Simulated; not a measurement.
## V_F in KPF6 (R-3): charge-transition levels and formation energies

Charge states of V_F in KPF6 (R-3), set against the band edges. Model: a cell of 64 host atoms with 1 F taken out.

Method: place-levels on PBEsol runs: charge-transition levels and formation energies with image-charge correction and potential alignment at the atomic sites.

## 1. The starting structure

The cell holds 63 atoms: 8 K, 8 P and 47 F. Its edges and angles: a = 9.665 Å, b = 9.665 Å, c = 9.665 Å, α = 98.2°, β = 98.2°, γ = 98.2°. It derives from KPF6 (space group R-3). Nearest the centre at fractional (0.624, 0.463, 0.613): P57 at 1.63 Å, F32 at 2.29 Å, F51 at 2.29 Å, F14 at 2.31 Å, F37 at 2.31 Å, K41 at 2.91 Å, K56 at 2.91 Å, F44 at 2.94 Å.

Known beforehand: the electronic dielectric constant, (1.88, 1.88, 1.92), and the static one, (7.64, 7.64, 5.17), from a response run on this crystal (DFPT, PBEsol) at that run's own cell.

The cell's shortest repeat is 9.7 Å.

## 2. Charge states

A transition level is the Fermi level at which two charge states cost the same, so each charge needs its own total energy, at its own relaxed structure.

Each atom starts 0.05 Å or so off its site in a random direction. Forces are taken at one point at (¼, ¼, ¼). The cell holds 1 electron more than the neutral one, with a uniform background that keeps it neutral on the whole.

The sampling was tested on the host first: at the k-points planned (1x1x1 shifted 0.25 0.25 0.25) its energy lies 0.000 eV an atom from the dense-mesh value, under the bound of 0.02 eV set for this test; that bounds the host's error, not the defect's.

One of the inputs; charge, spin and start change from state to state.

Contents of qm1.relax/input.yaml:

```yaml
crystal:
  lattice:
    - [7.30588561, 4.21805502, 4.71739138]
    - [-7.30588561, 4.21805502, 4.71739138]
    - [0.0, -8.43611004, 4.71739138]
  atoms:
    - { symbol: K, position: [0.25, 0.25, 0.25] }
    - { symbol: P, position: [0.0, 0.0, 0.0] }
[... 11 atom lines left out ...]
    - { symbol: F, position: [0.3865801, 0.37550247, 0.53748461] }
[... 1 atom line left out ...]
    - { symbol: F, position: [0.46251539, 0.1134199, 0.62449753] }
[... 6 atom lines left out ...]
    - { symbol: F, position: [0.37550247, 0.53748461, 0.3865801] }
[... 2 atom lines left out ...]
    - { symbol: P, position: [0.0, 0.5, 0.5] }
[... 4 atom lines left out ...]
    - { symbol: F, position: [0.37550247, 0.53748461, 0.8865801] }
    - { symbol: F, position: [0.46251539, 0.6134199, 0.62449753] }
    - { symbol: K, position: [0.75, 0.25, 0.25] }
[... 2 atom lines left out ...]
    - { symbol: F, position: [0.6134199, 0.12449753, 0.46251539] }
    - { symbol: F, position: [0.53748461, 0.3865801, 0.37550247] }
[... 3 atom lines left out ...]
    - { symbol: K, position: [0.75, 0.25, 0.75] }
[... 2 atom lines left out ...]
    - { symbol: F, position: [0.53748461, 0.3865801, 0.87550247] }
    - { symbol: F, position: [0.8865801, 0.37550247, 0.53748461] }
[... 3 atom lines left out ...]
    - { symbol: P, position: [0.5, 0.5, 0.0] }
[... 1 atom line left out ...]
    - { symbol: F, position: [0.6134199, 0.62449753, 0.46251539] }
[... 2 atom lines left out ...]
    - { symbol: F, position: [0.87550247, 0.53748461, 0.3865801] }
[... 1 atom line left out ...]
    - { symbol: K, position: [0.75, 0.75, 0.75] }
    - { symbol: P, position: [0.5, 0.5, 0.5] }
[... 1 atom line left out ...]
    - { symbol: F, position: [0.6134199, 0.62449753, 0.96251539] }
[... 2 atom lines left out ...]
    - { symbol: F, position: [0.87550247, 0.53748461, 0.8865801] }
    - { symbol: F, position: [0.96251539, 0.6134199, 0.62449753] }
  host:
    repeats: [2, 2, 2]
    atoms:
      - { symbol: K, position: [0.5, 0.5, 0.5] }
      - { symbol: P, position: [0.0, 0.0, 0.0] }
      # ... 6 more atoms of the perfect host
total_charge: -1
basis:
  ecutwfc: 420
  xc_grid: 2
hamiltonian:
  xc: pbesol
kpoints:
  mp_grid: { grid: [1, 1, 1], shift: [0.25, 0.25, 0.25] }
scf:
  occupations: { method: fixed }
  max_iter: 60
output:
  forces: true
  charged_corrections:
    epsilon: [1.88, 1.88, 1.92]
    static_epsilon: [7.64, 7.64, 5.17]
    defect_position: [0.624498, 0.462515, 0.61342]
relax:
  f_tol: 0.02
  max_steps: 80
  random_displacement: { amplitude: 0.05, seed: 1708 }
checkpoint:
  write: "../qm1.relax.run"
  compress: false
  write_wavefunctions: true
  write_every: 100000
```

Command:

```sh
$ dft run input.yaml --threads 4 --pin off --max-ram 7536MiB --backend cpu --events-out ev --progress --plain --runs-dir out
```

The relaxed structure is kept and the sampling changed to a 2×2×2 shifted mesh.

The run of this state that the levels use, under PBEsol:

Contents of qm1.point/input.yaml:

```yaml
crystal:
  checkpoint: "../qm1.relax.run"
  host: checkpoint
total_charge: -1
basis:
  ecutwfc: 420
  xc_grid: 2
hamiltonian:
  xc: pbesol
kpoints:
  mp_grid: { grid: [2, 2, 2], shift: [0.5, 0.5, 0.5] }
scf:
  occupations: { method: fermi_dirac, width: 0.01 }
  max_iter: 60
output:
  forces: true
  eigenvalues: true
  charged_corrections:
    epsilon: [1.88, 1.88, 1.92]
    static_epsilon: [7.64, 7.64, 5.17]
    defect_position: [0.624498, 0.462515, 0.61342]
  eigenstates: { localisation: true }
  populations: true
  band_densities: [{ bands: [v1, v1] }, { bands: [c1, c1] }]
  write_density: true
  write_potential: true
  volumetric_format: npy
  elf: true
checkpoint:
  read: "../qm1.relax.run"
  write: "../qm1.point.run"
  compress: false
  write_wavefunctions: false
  write_every: 100000
```

Relaxations under PBEsol at one point at (¼, ¼, ¼); times on 4 threads of Arm Neoverse V1, shared host:

| charge | moment (μB) | occupations | outcome | steps | largest displacement against the far atoms (Å) | time |
| --- | --- | --- | --- | --- | --- | --- |
| −1 | 0 | fixed | converged | 14 | 0.28 | 2.5 min |
| 0 | 1 | fixed | converged | 7 | 0.20 | 2.8 min |
| +1 | 0 | fixed | converged | 17 | 1.14 | 3.1 min |

Single points under PBEsol at a 2×2×2 shifted mesh; times on 4 threads of Arm Neoverse V1, shared host:

| charge | moment (μB) | occupations | outcome | time |
| --- | --- | --- | --- | --- |
| −1 | 0 | fermi-dirac | converged | 81 s |
| 0 | 1 | fermi-dirac | converged | 2.9 min |
| +1 | 0 | fermi-dirac | converged | 1.8 min |

Distances (Å) from the ideal centre to the nearest atoms after relaxation with PBEsol:

| charge | moment (μB) | 1. | 2. | 3. | 4. | 5. | 6. |
| --- | --- | --- | --- | --- | --- | --- | --- |
| −1 | 0 | P 1.50 | F 2.40 | F 2.42 | F 2.57 | F 2.59 | F 2.72 |
| 0 | 1 | P 1.65 | F 2.23 | F 2.26 | F 2.42 | F 2.44 | F 2.75 |
| +1 | 0 | F 1.23 | P 1.79 | F 2.13 | F 2.31 | F 2.46 | F 2.86 |

## 3. Levels against the band edges, PBEsol

A charged cell interacts with its images and the background, and its potential has another zero than the host's. place-levels removes the first by a point-charge model, screened by the static dielectric constant since the ions have relaxed around the charge, and the second by comparing potentials at atoms far from the defect.

The host is a run of the defect-free crystal in the same cutoffs, grids and k-points, so that basis and sampling errors cancel in part in the differences. The host is run in a cell of 8 atoms on a matching mesh. Its band edges are searched through the zone by a band path, so the gap is smaller than, or equal to, that on the mesh. Chemical potentials are energies per atom of F (F2 molecule), run with the same functional and cutoff.

Contents of levels.point.yaml:

```yaml
host:
  run: host.point.run
states: [qm1.point.run, q0_M1.point.run, qp1.point.run]
geometry_from:
  qm1.point.run: qm1.relax.run
  q0_M1.point.run: q0_M1.relax.run
  qp1.point.run: qp1.relax.run
  host.point.run: host.relax.run
chemical_potentials:
  F:
    energy: -797.642924
    dataset: <sha256 of the dataset>
epsilon: [1.88, 1.88, 1.92]
static_epsilon: [7.64, 7.64, 5.17]
vertical:
  - { from: qm1.point.run, to: qm1.point_neutral.run }
  - { from: qp1.point.run, to: qp1.point_neutral.run }
```

Command:

```sh
$ dft place-levels levels.point.yaml -- --threads 4 --pin off --max-ram 7536MiB
```

Numbers of over 12 decimals in the logs are rounded to 6 here.

Output:

```text
[... repeated set-up lines and file paths are left out, and long positions are rounded to six places ...]
(+1/0) 4.269 eV above the valence edge, 2.983 eV under the conduction edge
(0/-1) 4.877 eV above the valence edge, 2.375 eV under the conduction edge
formation energy of charge +1: +0.931 eV with the Fermi level at the valence edge
formation energy of charge 0: +5.201 eV with the Fermi level at the valence edge
formation energy of charge -1: +10.078 eV with the Fermi level at the valence edge
vertical -1 to 0: no energy, since no alignment is typed
  the change from vertical[0].from (qm1.point.run) to vertical[0].to (qm1.point_neutral.run): by its potential at epsilon [1.88, 1.88, 1.92] it stands at 0.520 0.492 0.518, with an rms radius of about 1.4 Å (0.7 0.9 0.7 Å across the planes of the cell's [...]
vertical +1 to 0: no energy, since no alignment is typed
  the change from vertical[1].from (qp1.point.run) to vertical[1].to (qp1.point_neutral.run): by its potential at epsilon [1.88, 1.88, 1.92] it stands at 0.501 0.504 0.504, with an rms radius of about 3.2 Å (1.8 1.8 1.9 Å across the planes of the cell's [...]
  edges by pbesol, gap 7.253 eV; the host is sampled to repeats of 25.31 Å
  the defect's cells are sampled to repeats of 25.31 Å, like sampling
  charge +1: -55719.4952 eV with its correction of +0.254 eV, at epsilon [7.64, 7.64, 5.17], aligned at sites: -0.0648 eV, mean over 34 atomic sites at or beyond 4.83 Å from the defect at [0.6245, 0.4625, 0.6134], with +0.000000 for the charge's moments and [...]
  charge 0: +0.000 eV for its dipole among its images, +0.000 omitted
  charge -1: -55709.3667 eV with its correction of +0.421 eV, at epsilon [7.64, 7.64, 5.17], aligned at sites: -0.1023 eV, mean over 34 atomic sites at or beyond 4.83 Å from the defect at [0.6245, 0.4625, 0.6134], with +0.000000 for the charge's moments and [...]
  of states[2] (qp1.point.run): it parts from the run at its places by a charge that spreads by about 1.9 Å along one vector (1.6 Å or more is wide), by its potential at epsilon [1.88, 1.88, 1.92], taken for that of held ions (one typed too small widens it), [...]
  of states[1] (q0_M1.point.run): stability_check_not_made
  of states[0] (qm1.point.run): its alignment with the host at atomic sites is doubtful: the mean over the far sites moves by -0.1759 eV from their farther parts to their nearer, more than 0.05 eV. [...]
  of vertical[1].from (qp1.point.run): its displacements don't fall off away from the defect: farther atoms stand 0.062 Å off the host's places. [...]
  of vertical[1].to (qp1.point_neutral.run): its displacements don't fall off away from the defect: farther atoms stand 0.062 Å off the host's places. [...]
```

It took 0.36 s on 4 threads of Arm Neoverse V1, shared host.

Levels between the charges placed, in eV above the valence top:

|  | gap (eV) | (+1/0) | (0/−1) |
| --- | --- | --- | --- |
| PBEsol | 7.25 | 4.27 | 4.88 |

Corrections by state:

| charge | moment (μB) | image terms and alignment (eV) | band filling (eV) | ε used | over the lowest of its charge, as the program ranks them, band filling apart (eV) |
| --- | --- | --- | --- | --- | --- |
| +1 | 0.0 | 0.254 | - | principal values (5.17, 7.64, 7.64) | 0.000 |
| 0 | 1.0 | 0.000 | - | - | 0.000 |
| −1 | 0.0 | 0.421 | - | principal values (5.17, 7.64, 7.64) | 0.000 |

The charged structures listed were also run neutral, and place-levels reads from each pair, by the potential or the spins, how wide the charge is by which they differ; that can be the carrier of either run.

| charge | rms radius (Å) | spread where it is widest against the cell (Å) | wide from (Å) | reading |
| --- | --- | --- | --- | --- |
| +1 | 3.2 | 1.88 | 1.63 | wide |
| −1 | 1.4 | 0.92 | 1.63 | narrow |

The neutral runs of these pairs need not share the spin of the lowest neutral state, and very wide values only mean spread over the cell.

From the program's caveats on the states, each cut to its opening words:

- charge +1: it parts from the run at its places by a charge that spreads by about 1.9 Å along one vector (1.6 Å or more is wide), by its potential at epsilon [1.88, 1.88, [...]
- charge +1: its alignment with the host at atomic sites is doubtful: the mean over the far sites moves by +0.2003 eV from their farther parts to their nearer, more than [...]
- charge +1: its displacements don't fall off away from the defect: farther atoms stand 0.062 Å off the host's places
- charge 0 (1 μB): flagged: stability check not made
- charge −1: its alignment with the host at atomic sites is doubtful: the mean over the far sites moves by -0.1759 eV from their farther parts to their nearer, more than [...]

Chemical potentials of the elements' reference phases, run alike. Formation energy by charge state (elemental references; gap 7.25 eV):

| charge | at valence top (eV) | at conduction bottom (eV) | correction included (eV) |
| --- | --- | --- | --- |
| +1 | 0.93 | 8.18 | 0.25 |
| 0 | 5.20 | 5.20 | 0.00 |
| −1 | 10.08 | 2.83 | 0.42 |

Fermi level (eV), lowest formation energy (eV) and a bar from the least value:
```
     0.00       0.93 
     0.66       1.59 #####
     1.32       2.25 #########
     1.98       2.91 ##############
     2.64       3.57 ###################
     3.29       4.23 #######################
     3.96       4.89 ############################
     4.62       5.20 ##############################
     5.28       4.80 ###########################
     5.94       4.14 #######################
     6.59       3.48 ##################
     7.25       2.83 #############
```

## 4. The same at the relaxations' own k-points

The relaxations' own energies give the levels at their sampling, for comparison.

Contents of levels.relax_mesh.yaml:

```yaml
host:
  run: host.relax.run
states: [qm1.relax.run, q0_M1.relax.run, qp1.relax.run]
chemical_potentials:
  F:
    energy: -797.642924
    dataset: <sha256 of the dataset>
```

Command:

```sh
$ dft place-levels levels.relax_mesh.yaml -- --threads 4 --pin off --max-ram 7536MiB
```

Output:

```text
(+1/0) 4.270 eV above the valence edge, 2.983 eV under the conduction edge
(0/-1) 4.879 eV above the valence edge, 2.374 eV under the conduction edge
formation energy of charge +1: +0.931 eV with the Fermi level at the valence edge
formation energy of charge 0: +5.201 eV with the Fermi level at the valence edge
formation energy of charge -1: +10.080 eV with the Fermi level at the valence edge
  edges by pbesol, gap 7.253 eV; the host is sampled to repeats of 14.61 Å
[... the lines on each state left out ...]
```

It took 0.12 s on 4 threads.

Levels between neighbouring charges, in eV above the valence top:

|  | gap (eV) | (+1/0) | (0/−1) |
| --- | --- | --- | --- |
| one point at (¼, ¼, ¼) | 7.25 | 4.27 | 4.88 |
| a 2×2×2 shifted mesh | 7.25 | 4.27 | 4.88 |

Going from one point at (¼, ¼, ¼) to a 2×2×2 shifted mesh moves the levels that carry no band-filling term by up to 0.00 eV and formation energies against the elements by up to 0.00 eV.

## 5. Summary of results

| Property | Result |
| --- | --- |
| gap of the host | 7.25 eV (PBEsol) |
| level (plus 1/0) | 4.27 eV above the valence top |
| level (0/minus 1) | 4.88 eV above the valence top |
| lowest of the charges placed, just above the valence top (0.02 eV) | +1 |
| lowest of the charges placed, just below the conduction bottom (0.02 eV) | −1 |
| lowest formation energy at mid-gap of the charges run, elemental references | 4.56 eV |

**Reading.** Of the charges placed (−1, 0 and +1), the lowest changes at 4.27 eV (+1/0) and 4.88 eV (0/−1) above the valence top, in a gap of 7.25 eV. Charges above +1 and below −1 were not placed, so these runs say nothing of levels that involve them. States placed: +1 at 0 μB; 0 at 1 μB; −1 at 0 μB. Other spin states or structures, where not listed, weren't placed. Going from one point at (¼, ¼, ¼) to a 2×2×2 shifted mesh moves the levels that carry no band-filling term by up to 0.00 eV and formation energies against the elements by up to 0.00 eV. The program doubts the alignment of potentials for at least one state, a sign that the cell is small. What this leaves open: PBEsol makes the gap too small and tends to spread out bound carriers; where a gas molecule sets a chemical potential or the host's formation energy, its binding is uncorrected.

[Logs are printed without paths, hosts, clocks, repeated set-up lines and the standing remarks that a program may print on its own settings, such as how far it seeks lower states.]

[Hosts, paths, dates, database ids (printed as entryN), source tags and the programs' standing remarks are cut or masked in the printed files.]

[Where a table of states has a column of steps, it counts the stored structures, which are thinned; the runs took as many ionic steps or more.]

[A defect's name tells the site on which it was built; relaxed atoms can leave that site.]

[For some hosts the program warned that the k-mesh of the response run may be too coarse for force constants and the static dielectric constant; such warnings are not shown here.]
